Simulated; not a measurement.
# Phonons of CmSe2 (P4/nmm)

Question: is the lattice of CmSe2 (P4/nmm) stable, and if so, what are its coupling constant and resistivity?

Method: DFT PBE, scalar-relativistic, plane waves, PAW.

This is a report of a sequence of runs, with most program output left out.

In doubt: an open 5f shell, unless half filled, can sit in one of many states, so energies may not be the lowest and differences between runs may mislead.

## Step 1: Set-up

The structure is tetragonal, space group P4/nmm (No. 129). The conventional cell has a = 4.096 Å, b = 4.096 Å, c = 8.369 Å, α = 90.00°, β = 90.00°, γ = 90.00°. Nearest to Cm lie 9 Se at 3.01 to 3.05 Å. Nearest to Se lie 4 Se at 2.90 Å and 4 Cm at 3.05 Å. Nearest to Se lie 5 Cm at 3.01 Å. Farther neighbours and most contacts between anions are not listed.

## Step 2: A first look on a coarse mesh

A single point on a coarse mesh shows the starting pressure, whether the crystal is a metal and what a step costs.

Contents of input.yaml:

```yaml
crystal:
  lattice:
    - [4.096, 0.0, 0.0]
    - [0.0, 4.096, 0.0]
    - [0.0, 0.0, 8.369]
  atoms:
    - { symbol: Cm, position: [0.5, 0.0, 0.27], spin: 7.0 }
    - { symbol: Cm, position: [0.0, 0.5, 0.73], spin: 7.0 }
    - { symbol: Se, position: [0.0, 0.0, 0.0] }
    - { symbol: Se, position: [0.5, 0.5, 0.0] }
    - { symbol: Se, position: [0.5, 0.0, 0.63] }
    - { symbol: Se, position: [0.0, 0.5, 0.37] }
kpoints:
  mp_grid: { grid: [4, 4, 2] }
hamiltonian:
  xc: pbe
scf:
  occupations: { method: gaussian, width: 0.1 }
  lower_state_search: "off"
output:
  forces: true
  stress: true
  eigenvalues: true
  populations: true
magnetization:
  spin_polarized: true
```

Started as:

```console
> dft run input.yaml --threads 4 --pin off --max-ram 20480MiB --backend cpu --events-out ev --progress --plain --runs-dir out
```

Wall time 9.7 s (4 threads of Arm Neoverse V1, shared host); peak memory 0.63 GiB; 33 s of CPU time.

This step gave:

```yaml
magnetization: 13.90 μB
absolute_magnetization: 14.03 μB
site_moments: 6.698, 6.698, -0.006596, -0.006596, -0.005052, -0.005052 μB
pressure: 1.939 GPa
volume_per_atom: 23.40 Å³/atom
metallic_on_mesh: yes
gap_on_the_k_mesh: 0 eV
```

The start is at 1.9 GPa on this mesh and has no gap.

## Step 3: Relaxing cell and atoms

The volume is held at the measured value and the cell's shape and atoms relax.

Contents of input.yaml:

```yaml
crystal:
  lattice:
    - [4.096, 0.0, 0.0]
    - [0.0, 4.096, 0.0]
    - [0.0, 0.0, 8.369]
  atoms:
    - { symbol: Cm, position: [0.5, 0.0, 0.27], spin: 7.37 }
    - { symbol: Cm, position: [0.0, 0.5, 0.73], spin: 7.37 }
    - { symbol: Se, position: [0.0, 0.0, 0.0] }
    - { symbol: Se, position: [0.5, 0.5, 0.0] }
    - { symbol: Se, position: [0.5, 0.0, 0.63] }
    - { symbol: Se, position: [0.0, 0.5, 0.37] }
kpoints:
  mp_grid: { grid: [6, 6, 4] }
hamiltonian:
  xc: pbe
scf:
  occupations: { method: gaussian, width: 0.1 }
output:
  forces: true
  stress: true
  eigenvalues: true
  populations: true
magnetization:
  spin_polarized: true
relax:
  adjacent_minimum: "off"
  f_tol: 0.005
  max_steps: 80
  cell: { stress_tol: 0.05, fix: [volume] }
```

Run time: 76 s. Hardware: 4 threads; peak memory 0.84 GiB.

Step by step:

```csv
step,energy less that of the first step (eV),largest force component (eV/Å),pressure (GPa),volume (Å³)
1,0.0000,0.3277,1.95,140.41
2,0.0145,0.4633,2.03,140.41
3,-0.0142,0.0160,1.95,140.41
4,-0.0142,0.0028,1.95,140.41
5*,-0.0142,0.0028,1.95,140.41
```

Relaxation steps marked * repeat the geometry before them on a plane-wave basis chosen anew for their cell, so energy and pressure can jump there. Relaxation step 2 was tried and not accepted.

Forces are held to the 16 operations that the run works with; a distortion that breaks them can't arise in this run.

```csv
"conventional cell, symmetrised",before,after,change
a (Å),4.096,4.089,-0.2 %
b (Å),4.096,4.089,-0.2 %
c (Å),8.369,8.396,+0.3 %
volume (Å³/atom),23.40,23.40,+0.0 %
```

The atoms that moved most (Å, as changes of fractional coordinates times the final cell):

```csv
atom,dx,dy,dz,length
Cm1,0.000,0.000,0.035,0.035
Cm2,0.000,0.000,-0.035,0.035
Se5,0.000,0.000,0.015,0.015
Se6,0.000,0.000,-0.015,0.015
```

The relaxed structure:

```xyz
6
Lattice="4.0894 0.0000 0.0000 0.0000 4.0894 0.0000 0.0000 0.0000 8.3959" Properties=species:S:1:pos:R:3 pbc="T T T"
Cm    2.0447    0.0000    2.3019
Cm    0.0000    2.0447    6.0940
Se    0.0000    0.0000    0.0000
Se    2.0447    2.0447    0.0000
Se    2.0447    0.0000    5.3042
Se    0.0000    2.0447    3.0918
```

This step gave:

```yaml
magnetization: 13.84 μB
absolute_magnetization: 14.05 μB
site_moments: 6.689, 6.689, -0.03300, -0.03300, -0.001116, -0.001116 μB
pressure: 1.951 GPa
```

The largest force is now 0.0028 eV/Å and the largest stress component 2.0 GPa.

## Step 4: Tight relaxation

Residual forces and stress shift phonon frequencies, so the cell is relaxed again, with tight thresholds and the mesh and smearing of this input.

Contents of input.yaml:

```yaml
crystal:
  lattice:
    - [4.0894274386, 0.0, 0.0]
    - [0.0, 4.0894274386, 0.0]
    - [0.0, 0.0, 8.3959230693]
  atoms:
    - { symbol: Cm, position: [0.5, 0.0, 0.2741734562], spin: 7.36 }
    - { symbol: Cm, position: [0.0, 0.5, 0.7258265438], spin: 7.36 }
    - { symbol: Se, position: [0.0, 0.0, 0.0] }
    - { symbol: Se, position: [0.5, 0.5, 0.0] }
    - { symbol: Se, position: [0.5, 0.0, 0.6317546615] }
    - { symbol: Se, position: [0.0, 0.5, 0.3682453385] }
kpoints:
  mp_grid: { grid: [8, 8, 3] }
hamiltonian:
  xc: pbe
scf:
  occupations: { method: gaussian, width: 0.15 }
output:
  forces: true
  stress: true
  eigenvalues: true
  populations: true
magnetization:
  spin_polarized: true
relax:
  adjacent_minimum: "off"
  f_tol: 0.001
  max_steps: 60
  cell: { stress_tol: 0.01, fix: [volume] }
```

It took 53 s on 4 threads; peak memory 0.84 GiB.

Little changed from the start: no atom moved by 0.005 Å and no cell edge by 0.1 %.

This step gave:

```yaml
magnetization: 13.87 μB
absolute_magnetization: 14.03 μB
site_moments: 6.691, 6.691, -0.01866, -0.01866, -0.003820, -0.003820 μB
pressure: 1.918 GPa
```

The largest force is now 6.3e-4 eV/Å and the largest stress component 1.9 GPa; the volume is held.

## Step 5: Phonons: q 2×2×1, k 4×4×2

Before any scattering is computed, the phonons show whether the structure is a minimum.

Contents of input.yaml:

```yaml
crystal:
  lattice:
    - [4.0897749698, 0.0, 0.0]
    - [0.0, 4.0897749698, 0.0]
    - [0.0, 0.0, 8.3944962321]
  atoms:
    - { symbol: Cm, position: [0.5, 0.0, 0.274079966], spin: 7.36 }
    - { symbol: Cm, position: [0.0, 0.5, 0.725920034], spin: 7.36 }
    - { symbol: Se, position: [0.0, 0.0, 0.0] }
    - { symbol: Se, position: [0.5, 0.5, 0.0] }
    - { symbol: Se, position: [0.5, 0.0, 0.6319317289] }
    - { symbol: Se, position: [0.0, 0.5, 0.3680682711] }
kpoints:
  mp_grid: { grid: [4, 4, 2] }
hamiltonian:
  xc: pbe
scf:
  occupations: { method: gaussian, width: 0.15 }
output:
  eigenvalues: true
  populations: true
magnetization:
  spin_polarized: true
phonons:
  method: dfpt
  qmesh: [2, 2, 1]
  temperatures: { t_max: 400, t_step: 50 }
  qpath:
    path:
      - [[0.0, 0.0, 0.0], [0.0, 0.5, 0.0], [0.5, 0.5, 0.0], [0.0, 0.0, 0.0], [0.0, 0.0, 0.5], [0.0, 0.5, 0.5], [0.5, 0.5, 0.5], [0.0, 0.0, 0.5]]
      - [[0.0, 0.5, 0.0], [0.0, 0.5, 0.5]]
      - [[0.5, 0.5, 0.0], [0.5, 0.5, 0.5]]
    npoints: 10
  masses: [{ species: Cm, mass: 247.07 }]
```

Elapsed: 5.1 min, on 4 threads; peak memory 2.8 GiB; 18 min of CPU time.

This step gave:

```
magnetization                                                                  : 13.93 μB
absolute magnetization                                                         : 14.04 μB
site moments                                                                   : 6.694, 6.694, -0.003396, -0.003396, -0.001856, -0.001856 μB
share of imaginary modes in the plain interpolation between solved wavevectors : 0.0445
highest frequency, solved or plainly interpolated                              : 189.4 cm⁻¹
```

Solved on the 2×2×1 mesh alone; all other wavevectors are interpolated, and an axis with one point has no dispersion of its own. Phonon branches along the path, in cm⁻¹:

```csv
point,branch 1,branch 2,branch 3,branch 4,branch 15,branch 16,branch 17,branch 18
Γ,0,0,0,53,156,171,189,189
halfway,-60,31,58,61,149,162,164,167
X,-74,-74,52,52,139,139,169,169
halfway,48,48,62,62,148,148,163,163
M,69,69,69,69,154,154,169,169
halfway,-24,44,68,70,156,156,158,160
Γ,0,0,0,53,156,171,189,189
halfway,18,18,37,48,164,171,189,189
Z,33,33,38,38,168,171,189,189
halfway,-59,34,52,60,153,163,164,168
R,-74,-74,54,54,153,153,163,163
halfway,48,48,62,62,154,154,159,159
A,67,67,71,71,161,161,167,167
halfway,-19,38,62,67,149,157,161,164
Z,33,33,38,38,168,171,189,189
jump to X,-74,-74,52,52,139,139,169,169
halfway,-74,-74,53,53,147,147,166,166
R,-74,-74,54,54,153,153,163,163
jump to M,69,69,69,69,154,154,169,169
halfway,68,68,70,70,159,159,168,168
A,67,67,71,71,161,161,167,167
```

Lowest modes at the softest wavevector of the mesh. The modes at q = (0.000, 0.500, 0.000) (shares of kinetic energy by element, %) (negative means imaginary):

```csv
mode,frequency (cm⁻¹),Cm %,Se %
1,-74.1,9,91
2,-74.1,9,91
3,52.2,76,24
4,52.2,76,24
5,74.1,91,9
6,74.1,91,9
```

Displacements in mode 1 (-74.1 cm⁻¹), the largest set to 1, in the home cell:
```
Cm1 0.00 0.00 0.00
Cm2 0.18 0.00 0.00
Se3 0.00 0.00 0.00
Se4 1.00 0.00 0.00
Se5 0.00 0.00 0.00
Se6 0.06 0.00 0.00
```

Displacements in mode 4 (52.2 cm⁻¹), the largest set to 1, in the home cell:
```
Cm1  0.00 -0.17  1.00
Cm2  0.00  0.21 -0.81
Se3  0.00  0.70  0.34
Se4  0.00 -0.86 -0.27
Se5  0.00 -0.15  0.38
Se6  0.00  0.18 -0.31
```

Among the solved wavevectors the lowest mode, translations apart, is -74.1 cm⁻¹, imaginary.

## Step 6: Phonons: q 2×2×1, k 6×6×3

An imaginary mode on so few k-points may come from the sampling, so the phonons are repeated with another k mesh.

Changes to input.yaml since step 5:

```diff
@@ -13,3 +13,3 @@
 kpoints:
-  mp_grid: { grid: [4, 4, 2] }
+  mp_grid: { grid: [6, 6, 3] }
 hamiltonian:
```

The mesh is denser.

The job ended after 8.2 min (4 threads; peak memory 2.3 GiB).

Numbers from this step:

```
magnetization                                                                  : 13.84 μB
site moments                                                                   : 6.689, 6.689, -0.02984, -0.02984, -0.001010, -0.001010 μB
share of imaginary modes in the plain interpolation between solved wavevectors : 0.0441
highest frequency, solved or plainly interpolated                              : 203.0 cm⁻¹
```

Solved on the 2×2×1 mesh alone; all other wavevectors are interpolated, and an axis with one point has no dispersion of its own. Phonon branches along the path, in cm⁻¹:

```csv
point,branch 1,branch 2,branch 3,branch 4,branch 15,branch 16,branch 17,branch 18
Γ,0,0,0,53,154,163,203,203
halfway,-62,33,45,58,154,161,161,172
X,-70,-70,47,47,138,138,169,169
halfway,49,49,63,63,157,157,164,164
M,69,69,70,70,156,156,194,194
halfway,-50,46,68,72,156,156,158,172
Γ,0,0,0,53,154,163,203,203
halfway,19,19,36,48,162,163,203,203
Z,34,34,38,38,163,166,203,203
halfway,-61,14,53,61,152,161,162,173
R,-70,-70,47,47,152,152,163,163
halfway,49,49,62,62,156,156,161,161
A,67,67,71,71,164,164,194,194
halfway,-49,42,62,68,149,159,163,172
Z,34,34,38,38,163,166,203,203
jump to X,-70,-70,47,47,138,138,169,169
halfway,-70,-70,47,47,146,146,166,166
R,-70,-70,47,47,152,152,163,163
jump to M,69,69,70,70,156,156,194,194
halfway,68,68,70,70,162,162,194,194
A,67,67,71,71,164,164,194,194
```

Lowest modes at the softest wavevector of the mesh. The modes at q = (0.000, 0.500, 0.000) (shares of kinetic energy by element, %) (negative means imaginary):

```csv
mode,frequency (cm⁻¹),Cm %,Se %
1,-70.2,10,90
2,-70.2,10,90
3,46.6,69,31
4,46.6,69,31
5,74.5,90,10
6,74.5,90,10
```

Displacements in mode 1 (-70.2 cm⁻¹), the largest set to 1, in the home cell:
```
Cm1 0.19 0.00 0.00
Cm2 0.00 0.00 0.00
Se3 1.00 0.00 0.00
Se4 0.00 0.00 0.00
Se5 0.07 0.00 0.00
Se6 0.00 0.00 0.00
```

Displacements in mode 5 (74.5 cm⁻¹), the largest set to 1, in the home cell (x, y, z of the real part, then of the imaginary part):
```
Cm1  0.00  0.00  0.00 -0.03  0.00  0.00
Cm2  1.00  0.00  0.00  0.00  0.00  0.00
Se3  0.00  0.00  0.00  0.02  0.00  0.00
Se4 -0.59  0.00  0.00  0.00  0.00  0.00
Se5  0.00  0.00  0.00  0.00  0.00  0.00
Se6 -0.01  0.00  0.00  0.00  0.00  0.00
```

The modes has structure finer than the step of the table below, so its rows give means over 10 cm⁻¹, whole bins alone (the curve runs from -96.4 to 219 cm⁻¹). Peaks (cm⁻¹: height): Cm 72.3: 0.125; Se 127.8: 0.189, 161.6: 0.233.

Phonopy on the run's constants, 13x13x7 mesh, Gaussian sigma 2.3 cm⁻¹. Modes against wavenumber; means over each step; values in 1/cm⁻¹/cell:

```csv
wavenumber (cm⁻¹),Cm,Se
-90,1.5e-4,0.00204
-80,9.7e-4,0.0118
-70,9.0e-4,0.0112
-60,0.00119,0.00989
-50,0.00209,0.0177
-40,0.00106,0.00744
-30,0.00165,0.00442
-20,0.00111,0.00238
-10,7.6e-4,0.00250
0,8.9e-4,8.7e-4
10,0.00265,0.00486
20,0.0104,0.0116
30,0.0123,0.00888
40,0.0165,0.00978
50,0.0453,0.0206
60,0.0848,0.0229
70,0.117,0.0246
80,0.105,0.0278
90,0.0733,0.0338
100,0.0421,0.0345
110,0.0139,0.0328
120,0.0168,0.104
130,0.0155,0.173
140,0.00951,0.152
150,0.0103,0.155
160,0.00959,0.193
170,0.00280,0.0641
180,8.0e-4,0.0280
190,3.4e-4,0.0189
200,8.5e-5,0.00823
210,1.4e-6,2.9e-4
```

No LO-TO term; unit eigenvectors of the mass-weighted matrix. The modes at Γ (shares of kinetic energy by element, %):

```csv
mode,frequency (cm⁻¹),symmetry,Cm %,Se %
1,0.0,unnamed,61,39
2,0.0,unnamed,61,39
3,0.0,unnamed,61,39
4,53.2,Eg,90,10
5,53.2,Eg,90,10
6,87.3,Eu,13,87
7,87.3,Eu,13,87
8,100.0,A1g,100,0
9,123.6,unnamed,26,74
10,123.6,unnamed,26,74
11,124.8,unnamed,39,61
12,144.6,Eg,9,91
13,144.6,Eg,9,91
14,149.2,A1g,0,100
15,154.5,A2u,0,100
16,162.7,B1g,0,100
17,203.0,Eg,1,99
18,203.0,Eg,1,99
```

Displacements in mode 4 (53.2 cm⁻¹), the largest set to 1:
```
Cm1 -0.39  1.00  0.00
Cm2  0.39 -1.00  0.00
Se3 -0.04 -0.10  0.00
Se4  0.04  0.10  0.00
Se5  0.22 -0.58  0.00
Se6 -0.22  0.58  0.00
```

Displacements in mode 12 (144.6 cm⁻¹), the largest set to 1:
```
Cm1  0.00 -0.18  0.00
Cm2  0.00  0.18  0.00
Se3  0.00  0.12  0.00
Se4  0.00 -0.12  0.00
Se5  0.00 -1.00  0.00
Se6  0.00  1.00  0.00
```

Among the solved wavevectors the lowest mode, translations apart, is -70.2 cm⁻¹, imaginary.

## Step 7: Outcome

| Quantity | Value |
| --- | --- |
| phonon run of the rows without a label of their own | PBE, q 2×2×1, k 6×6×3 |
| softest mode on the q mesh | -70.2 cm⁻¹ at q = (0, 0.5, 0) |
| highest frequency, solved or plainly interpolated | 203 cm⁻¹ |

In words: The lattice is dynamically unstable at this level: a mode at q = (0, 0.5, 0) is imaginary, 70.2i cm⁻¹, so no harmonic coupling constant or resistivity is defined for this structure. These meshes are coarse, and single modes of a metal can move by tens of cm⁻¹ with the k mesh. The phase is known from measured structures, so on meshes this coarse the instability is likely an artefact, or the phase is held by temperature or order that this cell lacks. Spin–orbit coupling, left out here, matters for Cm. The volume is held at the measured value, where the last the program ground state gives a pressure of 1.9 GPa. The magnetic order is the one that this small cell was started in and need not be the ground state. The open f shell is treated with a semilocal functional and no U, which puts f states too near the Fermi level; the electronic state may not be the lowest.

[Logs are printed without paths, hosts, clocks, repeated set-up lines and the standing remarks that a program may print on its own settings, such as how far it seeks lower states.]

[Hosts, paths, dates, database ids (printed as entryN), source tags and the programs' standing remarks are cut or masked in the printed files.]
